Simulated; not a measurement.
# Li2HN (R3m): relaxing the cell for a phonon run, part 2 of 2

Task: relax Li2HN (R3m) tightly.

DFT LDA, scalar-relativistic, plane waves, PAW; PAW set soft_1.

So far. Step 2 (Probe on a coarse mesh): The coarse mesh shows a gap of 2.45 eV and a pressure of -4.7 GPa. The relaxed cell has a = 3.498, c = 8.789 Å (conventional setting).

### Step 5. Tight relaxation

Phonons need a cell at rest on their own settings, so the relaxation is repeated with tight tolerances on forces and stress on the k mesh and occupations of the first response run.

The input, input.yaml:

```yaml
crystal:
  lattice:
    - [1.748820175, 1.0096817988, 2.9298144982]
    - [-1.748820175, 1.0096817988, 2.9298144982]
    - [0.0, -2.0193635977, 2.9298144982]
  atoms:
    - { symbol: Li, position: [0.2835791428, 0.2835791428, 0.2835791428] }
    - { symbol: Li, position: [0.7456431609, 0.7456431609, 0.7456431609] }
    - { symbol: H, position: [0.0904111664, 0.0904111664, 0.0904111664] }
    - { symbol: "N", position: [0.9733655299, 0.9733655299, 0.9733655299] }
kpoints:
  mp_grid: { grid: [9, 9, 9] }
hamiltonian:
  xc: lda
  pseudopotentials: { kind: paw, paw: { folder: soft_1 }, xc_functional: pbe }
scf:
  occupations: { method: fixed }
output:
  forces: true
  stress: true
  eigenvalues: true
  write_density: true
  write_potential: true
  elf: true
  volumetric_format: npy
relax:
  adjacent_minimum: "off"
  f_tol: 0.001
  max_steps: 60
  cell: { stress_tol: 0.01 }
```

Started as:

```
$ dft run input.yaml --threads 4 --pin off --max-ram 10240MiB --backend cpu --events-out ev --progress --plain --runs-dir out
```

Numbers of over 12 decimals in the logs are rounded to 6 here.

The log of the run:

```text
[...]
Crystal: 4 atoms, lattice volume = 31.040 Å³
Basis set: ecut = 420 eV, 609 PW (Γ)
Bands: 10, of which v1, the nominal top of the filled ones, is band 6 counted from 1 (5 counted from 0)
Symmetry: 6 space group operations
[...]
k-points: 85 of 729 (time reversal used)
[...]
--- Relaxed structure (5 steps of the walk, 5 accepted, 2 SCFs on fresh bases) ---
[...]
cell:  # Å, volume = 31.0320 Å³
    - [1.748919, 1.009739, 2.928737]
    - [-1.748919, 1.009739, 2.928737]
    - [0, -2.019477, 2.928737]
  atoms:
    - { symbol: Li, position: [0.283666, 0.283666, 0.283666] }
    - { symbol: Li, position: [0.745572, 0.745572, 0.745572] }
    - { symbol: H, position: [0.090424, 0.090424, 0.090424] }
    - { symbol: N, position: [0.973337, 0.973337, 0.973337] }
[key lines of the parts left out:]
SCF converged after 5 iterations
Free energy (F): -794.788037 eV
Fermi energy:    3.066247 eV
P = ⅓ Tr σ = -0.0002 GPa (-0.002 kbar)
```

The job ended after 4.3 s (4 threads of Intel Xeon Platinum 8375C at 2.90GHz (Ice Lake), shared host; peak memory 0.56 GiB; 15 s of CPU time).

Little changed from the start: no atom moved by 0.005 Å and no cell edge by 0.1 %.

Numbers from this step:

```yaml
pressure: -2.28e-4 GPa
gap_on_the_k_mesh: 2.893 eV
volume_per_atom: 7.758 Å³
direct_gap_on_mesh: 2.893 eV
```

ELF in the ac plane of the conventional cell at fractional y = 0.000, with atoms of Li and H and N within 0.2 Å of it. It is the smooth field of the valence electrons, not physical close to the nuclei.

Ten even steps from '_' (0.02) to '@' (0.95), each cell a mean:
```
########++--..__..==**######
@@@@##++--..______::==**%%@@
@@@@##--..__________::==%%@@
++++--..______________..==++
..______..::------::..______
++--____--++**##**++::__..==
@@##....==##%%%%##**--__--%%
**--__..==########**--__..++
______..==++++++++==--..____
______..::::::::::::::..____
____________......__________
____________________________
______....::::::::::....____
____..::==++++++++++--::____
____..--++**######**++::..__
______--++**######**==::____
++::__..--++****++++::__..--
@@##..__..--====--::..__--%%
##==______....::....____::++
......________________......
++++++==--..______..--++++++
##%%%%%%**--____..==##%%%%##
--**%%%%##==..__..++%%@@%%++
..==%%%%##==..__::++%%%%##--
```
Columns run along a (3.5 Å), rows up along c (8.8 Å), edges of the conventional cell, whose origin can differ from the input's. Atoms in or near the plane, at fractional coordinates: Li at (0.00, 0.72), Li at (0.00, 0.25), H at (0.00, 0.91), N at (0.00, 0.03).

Valence density in the ac plane of the conventional cell at fractional y = 0.000, with atoms of Li and H and N within 0.2 Å of it. It is the smooth field of the valence electrons, not physical close to the nuclei.

Ten steps, logarithmic in the rise over the least value, from '0' (0.0 e/Å³) to '9' (8.4 e/Å³), each cell a mean:
```
76542111123467
66431100012356
54321000001235
22110000000122
11101111111111
76211222211146
98422233322269
86312233322147
21111222221111
00001122111000
00000111100000
00000011100000
00000111110000
00011222221000
00112233322100
11112233322111
75212222221136
98411112111169
87310111100157
32110000000112
33221000011233
66432100112456
77643211123577
77653211123577
```
Columns run along a (3.5 Å), rows up along c (8.8 Å), edges of the conventional cell, whose origin can differ from the input's. Atoms in or near the plane, at fractional coordinates: Li at (0.00, 0.72), Li at (0.00, 0.25), H at (0.00, 0.91), N at (0.00, 0.03).

Electrostatic potential energy in the ac plane of the conventional cell at fractional y = 0.000, with atoms of Li and H and N within 0.2 Å of it. With pseudopotentials it is smooth inside the atoms' cores, unlike the true potential.

Values in eV, 24 rows by 14 columns, each cell a mean:
```
-32 -23  -6   4   5   5   4   3   4   5   5   2 -13 -28
-32 -18   1   4   5   4   3   3   4   5   5   4  -5 -25
-27 -15   1   4   5   5   4   4   4   5   5   4  -4 -20
 -4  -1   3   4   5   6   6   6   6   6   5   4   2  -2
 -4  -2   2   4   6   7   7   7   7   6   5   3   0  -3
-24 -17  -6   3   6   7   7   7   7   7   5   1 -10 -20
-35 -29 -13   1   5   7   7   7   7   7   4  -3 -19 -32
-26 -20  -7   2   5   6   6   6   6   6   4   0 -12 -23
 -5  -3   2   4   5   5   5   5   5   5   5   3   0  -4
  4   4   4   5   5   4   4   4   4   5   5   5   4   4
  6   6   6   6   5   4   4   4   4   5   5   6   6   6
  7   7   7   6   6   5   5   5   5   5   6   6   7   7
  7   7   7   7   7   6   6   6   6   6   7   7   7   7
  7   7   7   7   7   6   6   6   6   7   7   7   7   7
  6   6   6   7   7   6   5   5   5   6   7   7   6   6
 -1   1   4   5   6   6   5   5   5   6   6   5   3   0
-21 -16  -5   2   5   6   6   6   6   5   4   1  -9 -18
-35 -29 -13  -1   4   5   6   6   6   5   3  -4 -20 -32
-28 -22  -9   1   4   5   6   6   6   5   3  -2 -14 -25
 -6  -3   2   4   5   6   6   6   6   6   5   4   0  -4
  3   4   5   6   7   6   6   6   6   6   7   6   5   3
-17 -11   1   6   7   6   5   5   6   7   7   5  -4 -14
-35 -33 -16   2   6   6   5   4   5   6   6  -2 -24 -34
-35 -34 -21   1   6   5   4   4   5   6   5  -5 -28 -35
```
Columns run along a (3.5 Å; values clipped at the 3rd and 97th percentile), rows up along c (8.8 Å), edges of the conventional cell, whose origin can differ from the input's. Atoms in or near the plane, at fractional coordinates: Li at (0.00, 0.72), Li at (0.00, 0.25), H at (0.00, 0.91), N at (0.00, 0.03).

The largest force component left is 0.21 meV/Å and the pressure is 0.000 GPa, within the tolerances set. The cell now holds 7.76 Å³/atom.

### Step 6. Results

```yaml
space_group_after_relaxation_within_0p01_a: R3m
lattice_constant_a: 3.498 Å
lattice_constant_b: 3.498 Å
lattice_constant_c: 8.786 Å
volume_per_atom: 7.76 Å³
gap_on_the_k_mesh: 2.89 eV
```

In words: The largest force component left is 0.21 meV/Å and the pressure is 0.000 GPa, within the tolerances set. The cell now holds 7.76 Å³/atom. The relaxation keeps the symmetry of its start, so it says nothing on stability against lower symmetry. The PAW files were made for PBE and serve the other functionals too.

[Logs are printed without paths, hosts, clocks, repeated set-up lines and the standing remarks that a program may print on its own settings, such as how far it seeks lower states.]

[Hosts, paths, dates, database ids (printed as entryN), source tags and the programs' standing remarks are cut or masked in the printed files.]
